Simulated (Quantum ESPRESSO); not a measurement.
## Magnetic state of ErAs from several starts

Does ErAs prefer parallel or opposed moments, or none?

Main program and level: Quantum ESPRESSO 7.5; PBE with U = 6 eV on Er f (atomic projectors); plane waves with SSSP 1.3 efficiency PBE potentials, no spin-orbit coupling.

This is a report of a sequence of runs, with most program output left out.

The database entry behind the starting cell differs from later determinations by our own check (about 0.2 % short), so it need not match the best structure at ambient conditions.

### 1. The starting structure

The structure is cubic, space group Fm-3m (No. 225). Conventional cell: a = 5.732 Å, b = 5.732 Å, c = 5.732 Å, α = 90.00°, β = 90.00°, γ = 90.00°. Nearest to Er lie 6 As at 2.87 Å. Nearest to As lie 6 Er at 2.87 Å. Farther neighbours are not listed.

The cell comes from the Crystallography Open Database.

### 2. Start 1: ferro +

The signs are those of the starting moments on the seeded atoms, the atoms that are given a moment.

File pw.in:

```
&CONTROL
  calculation = 'scf'
  prefix = 'pwscf'
  outdir = './tmp'
  pseudo_dir = './pseudo'
  disk_io = 'nowf'
/
&SYSTEM
  ibrav = 0
  celldm(1) = 8
  nat = 2
  ntyp = 2
  ecutwfc = 50
  ecutrho = 400
  nbnd = 22
  occupations = 'smearing'
  smearing = 'fd'
  degauss = 0.00367493
  nspin = 2
  starting_magnetization(1) = 0.1364
  starting_magnetization(2) = 0
/
&ELECTRONS
  conv_thr = 4d-09
  electron_maxstep = 150
  mixing_beta = 0.3
/
ATOMIC_SPECIES
Er    167.2590 Er.paw.z_22.atompaw.wentzcovitch.v1.2.upf
As     74.9216 As.pbe-n-rrkjus_psl.0.2.UPF
CELL_PARAMETERS alat
   0.0000000000000    0.6769943841472    0.6769943841472
   0.6769943841472    0.0000000000000    0.6769943841472
   0.6769943841472    0.6769943841472    0.0000000000000
ATOMIC_POSITIONS crystal
Er      0.0000000000    0.0000000000    0.0000000000
As      0.5000000000    0.5000000000    0.5000000000
K_POINTS automatic
8 8 8 0 0 0
HUBBARD {atomic}
U Er-4f 6.0000
```

Run with:

```sh
$ OMP_NUM_THREADS=1 mpirun -n 2 pw.x -nk 2 -in pw.in > pw.out
```

The job ended after 69 s (2 MPI ranks of Arm Neoverse V2, shared host; peak memory 0.61 GiB; 2.3 min of CPU time).

Spin moment in the atom's sphere by atom:

```csv
atom,spin moment in the atom's sphere (μB)
Er1,2.64
As2,0.08
```

This step gave:

- smearing term TS: 0.1565 eV
- magnetization: 2.794 μB
- absolute magnetization: 2.794 μB
- final state: ferromagnetic

### 3. Start 2: antiferro q=(0,1/2,1/2) +−

The cell is doubled to 4 atoms to hold this order. The wavevector q is in fractions of the reciprocal vectors of the crystal's primitive cell, as the cells of these inputs are built from it; moments change sign between cells as cos(2π q·R).

File pw.in:

```
&CONTROL
  calculation = 'scf'
  prefix = 'pwscf'
  outdir = './tmp'
  pseudo_dir = './pseudo'
  disk_io = 'nowf'
/
&SYSTEM
  ibrav = 0
  celldm(1) = 8
  nat = 4
  ntyp = 3
  ecutwfc = 50
  ecutrho = 400
  nbnd = 36
  occupations = 'smearing'
  smearing = 'fd'
  degauss = 0.00367493
  nspin = 2
  starting_magnetization(1) = 0.1364
  starting_magnetization(2) = -0.1364
  starting_magnetization(3) = 0
/
&ELECTRONS
  conv_thr = 8d-09
  electron_maxstep = 150
  mixing_beta = 0.3
/
ATOMIC_SPECIES
Er1   167.2590 Er.paw.z_22.atompaw.wentzcovitch.v1.2.upf
Er2   167.2590 Er.paw.z_22.atompaw.wentzcovitch.v1.2.upf
As     74.9216 As.pbe-n-rrkjus_psl.0.2.UPF
CELL_PARAMETERS alat
   0.0000000000000    0.6769943841472    0.6769943841472
   1.3539887682944    0.0000000000000    1.3539887682944
   1.3539887682944    0.6769943841472    0.6769943841472
ATOMIC_POSITIONS crystal
Er1     0.0000000000    0.0000000000    0.0000000000
Er2     0.0000000000    0.5000000000    0.0000000000
As      0.5000000000    0.0000000000    0.5000000000
As      0.5000000000    0.5000000000    0.5000000000
K_POINTS automatic
8 4 8 0 0 0
HUBBARD {atomic}
U Er1-4f 6.0000
U Er2-4f 6.0000
```

The job ended after 13 min (2 MPI ranks; peak memory 1.3 GiB).

Spin moment in the atom's sphere by atom:

| atom | spin moment in the atom's sphere (μB) |
| --- | --- |
| Er1 | 2.98 |
| Er2 | -2.98 |
| As3 | 0.01 |
| As4 | -0.01 |

Numbers from this step:

| Item | Value |
| --- | --- |
| smearing term TS | 0.005044 eV |
| magnetization | 0 μB |
| absolute magnetization | 6.032 μB |
| final state | antiferromagnetic |

### 4. Run 3, typed as antiferro q=(0,0,1/2) +−

This order needs a doubled cell of 4 atoms.

pw.in, as its differences from that of step 3:

```diff
@@ -34,11 +34,11 @@
    0.0000000000000    0.6769943841472    0.6769943841472
-   1.3539887682944    0.0000000000000    1.3539887682944
-   1.3539887682944    0.6769943841472    0.6769943841472
+   0.6769943841472    0.0000000000000    0.6769943841472
+   1.3539887682944    1.3539887682944    0.0000000000000
 ATOMIC_POSITIONS crystal
 Er1     0.0000000000    0.0000000000    0.0000000000
-Er2     0.0000000000    0.5000000000    0.0000000000
-As      0.5000000000    0.0000000000    0.5000000000
-As      0.5000000000    0.5000000000    0.5000000000
+Er2     0.0000000000    0.0000000000    0.5000000000
+As      0.5000000000    0.5000000000    0.2500000000
+As      0.5000000000    0.5000000000    0.7500000000
 K_POINTS automatic
-8 4 8 0 0 0
+8 8 4 0 0 0
 HUBBARD {atomic}
```

It took 34 min on 2 MPI ranks; peak memory 1.2 GiB.

Residual by cycle:

cycle, log10 residual and a bar from the least value:
```
        1        1.9 ##############################
       15        1.9 #############################
       28       -0.1 
       42        0.7 ############
       55       -0.2 
       69        0.2 #####
       82        1.6 ##########################
       96        1.6 #########################
      109        1.5 ########################
      123        1.6 #########################
      136        1.3 #####################
      150        1.3 #####################
```

The run stopped without converging, so none of its numbers is a property of the system.

After 150 cycles the residual stands at 20, against 34 at cycle 76 and a least value of 0.036. The cap of 150 cycles in the input ended the loop.

### 5. Run 4, typed as no spin polarisation

File pw.in:

```
&CONTROL
  calculation = 'scf'
  prefix = 'pwscf'
  outdir = './tmp'
  pseudo_dir = './pseudo'
  disk_io = 'nowf'
/
&SYSTEM
  ibrav = 0
  celldm(1) = 8
  nat = 2
  ntyp = 2
  ecutwfc = 50
  ecutrho = 400
  nbnd = 20
  occupations = 'smearing'
  smearing = 'fd'
  degauss = 0.00367493
/
&ELECTRONS
  conv_thr = 4d-09
  electron_maxstep = 150
  mixing_beta = 0.3
/
ATOMIC_SPECIES
Er    167.2590 Er.paw.z_22.atompaw.wentzcovitch.v1.2.upf
As     74.9216 As.pbe-n-rrkjus_psl.0.2.UPF
CELL_PARAMETERS alat
   0.0000000000000    0.6769943841472    0.6769943841472
   0.6769943841472    0.0000000000000    0.6769943841472
   0.6769943841472    0.6769943841472    0.0000000000000
ATOMIC_POSITIONS crystal
Er      0.0000000000    0.0000000000    0.0000000000
As      0.5000000000    0.5000000000    0.5000000000
K_POINTS automatic
8 8 8 0 0 0
HUBBARD {atomic}
U Er-4f 6.0000
```

It took 55 s on 2 MPI ranks; peak memory 0.56 GiB.

This step gave:

```yaml
smearing_term_ts: 0.1295 eV
final_state: non-magnetic (no spin polarisation)
```

### 6. What a mistake does

One input was spoiled on purpose, to see how the program answers.

File pw.in:

```
&CONTROL
  calculation = 'scf'
  prefix = 'pwscf'
  outdir = './tmp'
  pseudo_dir = './pseudo'
  disk_io = 'nowf'
/
&SYSTEM
  ibrav = 0
  nat = 2
  ntyp = 2
  ecutwfc = 50
  ecutrho = 400
  nbnd = 22
  occupations = 'smearing'
  smearing = 'fd'
  degauss = 0.00367493
  nspin = 2
  starting_magnetization(1) = 0.1364
  starting_magnetization(2) = 0
/
&ELECTRONS
  conv_thr = 4d-09
  electron_maxstep = 6
  mixing_beta = 0.3
/
ATOMIC_SPECIES
Er    167.2590 Er.paw.z_22.atompaw.wentzcovitch.v1.2.upf
As     74.9216 As.pbe-n-rrkjus_psl.0.2.UPF
CELL_PARAMETERS angstrom
   0.0000000000    2.8660000000    2.8660000000
   2.8660000000    0.0000000000    2.8660000000
   2.8660000000    2.8660000000    0.0000000000
ATOMIC_POSITIONS crystal
Er      0.0000000000    0.0000000000    0.0000000000
As      0.5000000000    0.5000000000    0.5000000000
K_POINTS automatic
8 8 8 0 0 0
HUBBARD {atomic}
U Er-4f 6.0000
```

It took 25 s on 2 MPI ranks; peak memory 0.57 GiB.

Residual by cycle:

cycle, log10 residual and a bar:
```
        1        1.7 ################
        2        3.0 ##############################
        3        0.3 #
        4        0.5 ####
        5        0.5 ####
        6        0.2
```

The run stopped without converging, so none of its numbers is a property of the system.

After 6 cycles the residual stands at 1.4. The cap of 6 cycles in the input ended the loop.

The fault put into the input: too few SCF iterations.

### 7. Ranking

An order is kept where moments of 0.15 μB or more survive with the typed signs; meshes match where a doubled cell samples the same k points as the first cell.

Orders:

```csv
start,final state,typed order kept,energy over the lowest (meV a seeded atom),largest site moment (μB),net moment (μB a cell of the first run),mesh matched,CPU time (s)
ferro +,ferromagnetic,yes,3879,2.638,2.794,yes,138.1
"antiferro q=(0,1/2,1/2) +-",antiferromagnetic,yes,0,2.979,0,yes,1571
no spin polarisation,non-magnetic,-,6070,0,0,yes,110.1
```

### 8. Fillings of the first corrected shells

```csv
start,type,spin,occupation numbers
ferro +,Er,up,1.001 1.001 1.001 1.001 1.001 1.001 1.001
ferro +,Er,down,0.561 0.561 0.561 0.588 0.588 0.588 1.000
"antiferro q=(0,1/2,1/2) +-",Er1,up,1.002 1.002 1.002 1.002 1.002 1.002 1.002
"antiferro q=(0,1/2,1/2) +-",Er1,down,0.022 0.022 0.023 1.002 1.002 1.002 1.002
"antiferro q=(0,1/2,1/2) +-",Er2,up,0.022 0.022 0.023 1.002 1.002 1.002 1.002
"antiferro q=(0,1/2,1/2) +-",Er2,down,1.002 1.002 1.002 1.002 1.002 1.002 1.002
```

### 9. Results

* moments, largest by run: 2.64, 2.98, 0 μB
* spread of the energies of the runs with moments: 3879 meV a seeded atom

What this shows: Under a U these runs seem to end in unlike orbital states: the fillings of their corrected shells differ, or their energies lie too far apart for exchange alone. The differences are then no exchange energies, and the ranking says little of the magnetic order. Seeding all runs from one set of occupation matrices is the usual remedy. Open 4f shells have many stationary orbital fillings, so the state need not be the lowest, and spin-only moments miss the orbital part.

[Logs and program files are shortened in this print: banners, set-up blocks, solver, clock and traceback lines can be left out without a mark of their own.]

[Logs are printed without paths, hosts, clocks, repeated set-up lines and the standing remarks that a program may print on its own settings, such as how far it seeks lower states.]

[Hosts, paths, dates, database ids (printed as entryN), source tags and the programs' standing remarks are cut or masked in the printed files.]

[Where a cell is said to come from a database of computed structures, the database is the Materials Project.]
